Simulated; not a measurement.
# YAlSi with random displacements of 0.1 Å: spectral function in the small cell's zone, part 2 of 2

Aim: the bands of YAlSi with random displacements of 0.1 Å unfolded onto the small cell's zone, to see what atomic motion does to them.

DFT, LDA, plane-wave PAW, default files, scalar-relativistic.

So far: Set-up; Unfolding onto the small cell.

## (2) Unfolding onto the small cell (continued)

Table of broadened DOS, unweighted empty DOS by E, zero at the Fermi level; read off at these points:

```tsv
E (eV)	broadened DOS, unweighted empty DOS (states/eV/cell)
-0.93	7.8e-5
-0.82	5.7e-4
-0.72	0.00342
-0.62	0.0166
-0.42	0.213
-0.33	0.566
-0.23	1.24
-0.12	2.27
-0.03	3.49
0.07	4.63
0.17	5.49
0.38	6.85
0.47	7.98
0.57	9.54
0.68	11.2
0.78	12.6
0.88	13.5
0.97	13.9
1.07	13.9
1.27	14.1
1.38	14.4
1.48	14.7
1.57	14.9
1.68	15.3
1.77	15.7
1.88	16.2
2.08	16.8
2.17	16.7
2.27	16.4
2.38	16.1
```

Recipe: projected DOS times atomic cross section and asymmetry factor (unpolarised light, 60° from the beam), occupied states only, Fermi edge at 77 K, a Lorentzian width of 0.05 eV growing by 0 eV per eV of binding energy, and a resolution of 0.3 eV. Curves are cut 10 eV under the photon energy, above any shell that the free atom's threshold puts out of reach, or at the lower edge of the window: 11.2 eV at 21.2 eV, 24.2 eV at 60 eV, 24.2 eV at 1486.7 eV, 24.2 eV at 2984.3 eV and 24.2 eV at 5414.7 eV. A star in tables and legends marks shells that hold the states left over by the projection (0.6 % of the filled ones), a stand-in for orbitals that the files don't project on. Matrix elements of the solid and inelastic losses aren't modelled, nor non-dipole terms, which matter above 3 keV.

How the area divides among the shells (%):

```tsv
shell	21.2 eV	60 eV	1486.7 eV	2984.3 eV	5414.7 eV
Al 3s	1.3	5.0	2.1	2.0	2.0
Al 3p	1.2	9.0	0.6	0.3	0.2
Si 3s	1.6	9.6	4.6	4.5	4.6
Si 3p	4.1	20.9	1.8	0.9	0.5
Y 4p	0.0	49.8	83.9	88.1	89.6
Y 4d	91.4	5.1	6.3	3.3	1.8
```

At the Fermi level the DOS is 9.83 states/eV a cell, and on the broadened curves Y 4d holds 47 % of the total there.

## (3) The host crystal

System of this step: YAlSi. The structure is orthorhombic, space group Cmcm (No. 63). The conventional cell has a = 3.995 Å, b = 10.298 Å, c = 5.708 Å, α = 90.00°, β = 90.00°, γ = 90.00°. Y has 5 Si at 2.92 to 3.02 Å and 4 Al at 3.17 Å nearest. Nearest to Si lie 4 Al at 2.66 Å and 5 Y at 2.92 to 3.02 Å. Nearest to Al lie 4 Si at 2.66 Å and 2 Al at 2.85 Å and 4 Y at 3.17 Å. Farther neighbours are not listed.

The perfect host is the reference for the supercell.

Input file input.yaml:

```yaml
crystal:
  lattice:
    - [1.99738, -5.14915, 0.0]
    - [1.99738, 5.14915, 0.0]
    - [0.0, 0.0, 5.7085]
  atoms:
    - { symbol: "Y", position: [0.3058, 0.6942, 0.25] }
    - { symbol: "Y", position: [0.6942, 0.3058, 0.75] }
    - { symbol: Si, position: [0.5992, 0.4008, 0.25] }
    - { symbol: Si, position: [0.4008, 0.5992, 0.75] }
    - { symbol: Al, position: [0.0, 0.0, 0.0] }
    - { symbol: Al, position: [0.0, 0.0, 0.5] }
kpoints:
  mp_grid: { grid: [10, 10, 8] }
  band_path:
    path:
      - [[0.0, 0.0, 0.0], [-0.5, 0.5, 0.0], [-0.287618, 0.712382, 0.0]]
      - [[0.287618, 0.287618, 0.0], [0.0, 0.0, 0.0], [0.0, 0.0, 0.5], [0.287618, 0.287618, 0.5]]
      - [[-0.287618, 0.712382, 0.5], [-0.5, 0.5, 0.5]]
    npoints: 11
scf:
  occupations: { method: fermi_dirac, width: 0.05 }
  n_extra_bands: 12
hamiltonian:
  xc: lda
  pseudopotentials: { kind: paw }
output:
  forces: true
  stress: true
  dos:
    projected: true
    de: 0.05
    e_range: [-30, 12]
    nscf_kmesh: { grid: [16, 16, 10] }
  fatbands: true
```

Started as:

```sh
dft run input.yaml --threads 8 --pin off --max-ram 12288MiB --backend cpu --events-out ev --progress --plain --runs-dir out
```

Numbers of over 12 decimals in the logs are rounded to 6 here.

The log of the run:

```text
[...]
Crystal: 6 atoms, lattice volume = 117.422 Å³
Basis set: ecut = 420 eV, 2309 PW (Γ)
Bands: 30, of which v1, the nominal top of the filled ones, is band 18 counted from 1 (17 counted from 0)
Symmetry: 8 space group operations
[...]
k-points: 155 of 800
[...]
SCF iter   1: F=—  HF=-9738.300942 eV  |F-HF|=—  |Δ(HF+E_count)|=         —  Δρ=4.88e-3  dr2=1.54e-2  ethr=1.77e-3  ⟨swp⟩=5.6  Hψ=22521  notcnv=0  defer=146
[...]
SCF iter   6: F=-9738.296177 eV  HF=-9738.296177 eV  |F-HF|=6.95e-9  |Δ(HF+E_count)|=   3.35e-8  Δρ=2.26e-6  dr2=1.08e-8  ethr=2.78e-10  ⟨swp⟩=9.1  Hψ=19913  notcnv=0
SCF 1 converged in 6 iterations: F = -9738.296177 eV  dr2 = 1.08e-8
[...]
NSCF: frozen V_eff on 69 k-points
[...]
SCF converged after 6 iterations
Free energy (F): -9738.296177 eV
[...]
Internal energy: -9738.281474 eV  (E = F + TS)
E sigma→0 (E₀):  -9738.288826 eV
Entropy (-TS):   -0.014703 eV (-2.450 meV/atom)
Fermi energy:    9.731785 eV
[...]
--- Forces (eV/Å), atoms counted from 1 ---
  atom   1  Y     -0.00000000     0.01862006     0.00000000
  atom   2  Y      0.00000000    -0.01862006     0.00000000
  atom   3  Si    -0.00000000    -0.04422652    -0.00000000
  atom   4  Si     0.00000000     0.04422652     0.00000000
  atom   5  Al    -0.00000000     0.00000000     0.00000000
  atom   6  Al    -0.00000000     0.00000000    -0.00000000
  max |Σ_I F_I| component: 5.92e-31 eV/Å
--- Stress (GPa, compression-positive) ---
       -3.862099       0.000000       0.000000
        0.000000      -4.299467      -0.000000
        0.000000      -0.000000      -3.970995
  P = ⅓ Tr σ = -4.0442 GPa (-40.442 kbar)
--- Band table (eV; the first three rows and the last of 155) ---
  k-point 0: bands = [... 14 lower, 7.9345, 8.0170, 8.4773, 9.0395, 10.5907, 10.8719, 11.6343, 11.8614, ... 8 higher]
  k-point 1: bands = [... 14 lower, 7.6444, 7.9497, 8.7929, 8.8569, 10.5195, 10.9619, 11.7088, 12.0228, ... 8 higher]
  k-point 2: bands = [... 14 lower, 7.7127, 8.0374, 8.4603, 9.1280, 10.4348, 11.2148, 11.2252, 11.8345, ... 8 higher]
  k-point 154: bands = [... 14 lower, 8.2424, 8.2424, 9.2381, 9.2381, 10.8753, 10.8753, 10.9817, 10.9817, ... 8 higher]
```

The job ended after 11 s (8 threads of Arm Neoverse V2, shared host; peak memory 0.96 GiB; 79 s of CPU time).

Numbers from this step:

```yaml
free_energy: -9738.2962 eV
energy_at_zero_smearing: -9738.2888 eV
smearing_term_ts: 0.01470 eV
fermi_energy: 9.732 eV
symmetry_operations: 8
pressure: -4.044 GPa
dos_at_the_fermi_level: 1.899 states/eV/cell
```

Electronic bands along the path, in eV, zero at the Fermi level; # counts the bands kept:

```tsv
point	#7	#8	#9	#10	#11	#12	#13	#14
Γ	-1.81	-1.73	-1.27	-0.70	0.85	1.13	1.89	2.12
0.45 of the way	-1.64	-1.33	-0.51	0.09	0.70	1.04	1.32	2.28
Y	-1.55	-1.25	-0.33	0.39	0.80	1.54	2.21	2.25
0.55 of the way	-2.48	-1.47	-1.11	0.03	0.55	1.11	1.60	2.12
C0	-2.64	-2.59	-1.23	-1.05	0.42	0.43	2.29	2.82
jump to Σ0	-2.64	-2.59	-1.23	-1.05	0.42	0.43	2.29	2.82
0.45 of the way	-1.82	-1.66	-1.15	-0.75	-0.15	1.19	1.88	2.47
Γ	-1.81	-1.73	-1.27	-0.70	0.85	1.13	1.89	2.12
0.45 of the way	-2.06	-1.74	-1.21	-0.66	0.69	1.42	1.60	2.08
Z	-2.07	-2.07	-0.91	-0.91	1.11	1.11	1.44	1.44
0.45 of the way	-1.92	-1.92	-1.14	-1.14	1.36	1.36	2.62	2.62
A0	-1.52	-1.52	-1.00	-1.00	0.62	0.62	1.99	1.99
jump to E0	-1.52	-1.52	-1.00	-1.00	0.62	0.62	1.99	1.99
0.45 of the way	-1.17	-1.17	-0.52	-0.52	0.76	0.76	1.43	1.43
T	-1.50	-1.50	-0.51	-0.51	1.13	1.13	1.24	1.24
```

Of the projections kept (Y s, Y d, Si s, Si p, Al s, Al p, not projected), the largest for each band there; the rest of the weight can lie on other orbitals:

```tsv
point	#7	#8	#9	#10	#11	#12	#13	#14
Γ	Y d 0.57	Y d 0.38	Si s 0.35	Si p 0.72	Y d 0.78	Y d 0.96	not projected 0.39	Al p 0.68
Y	Si p 0.54	Y d 0.57	Si p 0.76	Y d 0.71	Y d 0.74	Y d 0.81	Y d 0.67	Y d 0.55
C0	Si p 0.52	Al p 0.52	Y d 0.49	Si p 0.37	Y d 0.43	Si p 0.50	Y d 0.51	Y d 0.63
Σ0	Si p 0.52	Al p 0.52	Y d 0.49	Si p 0.37	Y d 0.43	Si p 0.50	Y d 0.51	Y d 0.63
Γ	Y d 0.57	Y d 0.38	Si s 0.35	Si p 0.72	Y d 0.78	Y d 0.96	not projected 0.39	Al p 0.68
Z	Si p 0.48	Si p 0.48	Y d 0.36	Y d 0.36	Al p 0.31	Al p 0.31	Y d 0.67	Y d 0.67
```

Maxima picked by a test of local sharpness, so broad peaks and shoulders can be missing; peaks within 0.45 eV of a curve's cut are left out. Valence peaks, by row:

```tsv
photon energy (eV)	binding energy (eV)	height (% of the maximum within 13 eV)	main shell	its share (%)
21.2	4.7	20.71	Y 4d	86.27
21.2	2.5	43.76	Y 4d	90.82
21.2	1.4	100	Y 4d	95.47
40.8	22.2	315.3	Y 4p	99.51
40.8	8	23.82	Si 3s	43.16
40.8	4.75	33.66	Y 4d	37.87
40.8	2.55	56.68	Y 4d	50.21
40.8	1.45	100	Y 4d	68.22
1487	22.2	882	Y 4p	99.8
1487	8	50.72	Si 3s	64.99
1487	4.8	50.2	Al 3s	26
1487	3.65	40.63	Y 4d	33.89
1487	2.55	61.08	Y 4d	47.11
1487	1.45	100	Y 4d	68.96
5415	22.2	2053	Y 4p	99.87
5415	8.05	100	Si 3s	71.76
5415	4.8	81.97	Al 3s	32.74
5415	2.6	71.44	Y 4d	24.97
5415	1.55	87.48	Y 4d	47.98
8048	22.2	1982	Y 4p	99.87
8048	8.05	100	Si 3s	72.55
8048	4.8	80.18	Si 3s	33.76
8048	2.65	65.66	Y 5s	24.33
8048	1.65	71.81	Y 4d	35.49
```

The spectra weight each projected shell by its atomic cross section (Dirac–Hartree–Slater) and angular factor, for unpolarised light with the analyser at 60° from the beam. Broadening, on top of any smearing of the DOS itself: a Gaussian of 0.2 eV and a Lorentzian of 0.1 eV plus 0.08 times the binding energy (full widths), Fermi edge at 300 K. Curves are cut 10 eV under the photon energy, above any shell that the free atom's threshold puts out of reach, or at the lower edge of the window: 11.2 eV at 21.2 eV, 23.9 eV at 40.8 eV, 23.9 eV at 1486.7 eV, 23.9 eV at 5414.7 eV and 23.9 eV at 8047.8 eV. Dipole terms alone, which is rough above 3 keV; no background, satellites or final-state effects.

How the area divides among the shells (%):

```tsv
shell	21.2 eV	40.8 eV	1486.7 eV	5414.7 eV	8047.8 eV
Y 5s	0.1	0.2	0.6	1.2	1.6
Y 4p	0.0	70.1	83.3	89.2	89.3
Y 4d	91.4	15.3	6.6	1.9	1.3
Si 3s	1.6	3.5	4.8	4.8	5.0
Si 3p	4.1	5.9	1.8	0.5	0.4
Al 3s	1.3	1.9	2.2	2.1	2.1
Al 3p	1.2	3.0	0.6	0.2	0.1
```

At this lattice the functional leaves a pressure of -4.0 GPa, which narrows the bands against the functional's own equilibrium. At the Fermi level the DOS is 1.90 states/eV a cell, and on the broadened curves Y 4d holds 48 % of the total there.

## (4) Summary of results

- least gap of the main run, on its meshes and path: under 0.05 eV or none
- weight of the stored levels near the edges (6 eV each way at most) held by levels of under half a state: 25 %, in 22.6 levels a point
- strongest listed peak within 13 eV of the zero, at 1486.7 eV: 1.4 eV binding, mostly Y 4d
- strongest listed peak within 13 eV of the zero, at 21.2 eV: 1.4 eV binding, mostly Y 4d
- Y 4d centre of the filled part: -2.72 eV (2.3 states an atom)

**Reading.** In YAlSi with random displacements of 0.1 Å, 47 % of the unfolded weight of the stored levels near the edges (6 eV each way at most) lies in levels of weight 0.8 or more, which follow one band of the small cell, and 25 % in levels under 0.5 (counting the strongest levels, 40 or so a point); close or degenerate levels can share a band's weight without a visible splitting, and the cell has no clear gap on its mesh. At 21.2 eV the valence spectrum has its highest listed peaks within 10.8 eV at 0.2 eV (Y 4d) and 1.4 eV (Y 4d). At 1486.7 eV the valence spectrum has its highest listed peaks within 13 eV at 1.4 eV (Y 4d), 2.5 eV (mixed, Y 4d leading), 4.8 eV (mixed, Al 3s leading), 8.1 eV (Si 3s) and 9.7 eV (Si 3s), and the deeper Y 4p line at 22.2 eV is higher still (without the spin–orbit splitting that a measurement shows). The shell named is the one with most of the intensity, cross sections included, not always the one with most states there. Point labels of the unfolded spectra are those of the small cell's ideal zone; band tables of other cells use their own zones, and a strained cell shifts the points a little. One cell of 24 atoms and one direction of each star were sampled; over many such cells the split levels would merge into broadened bands.

[Logs are printed without paths, hosts, clocks, repeated set-up lines and the standing remarks that a program may print on its own settings, such as how far it seeks lower states.]

[Hosts, paths, dates, database ids (printed as entryN), source tags and the programs' standing remarks are cut or masked in the printed files.]

[Maps of the electrostatic potential energy from the program leave out the sawtooth potential of an applied field or a dipole correction, so their vacuum need not be flat; work functions include it.]
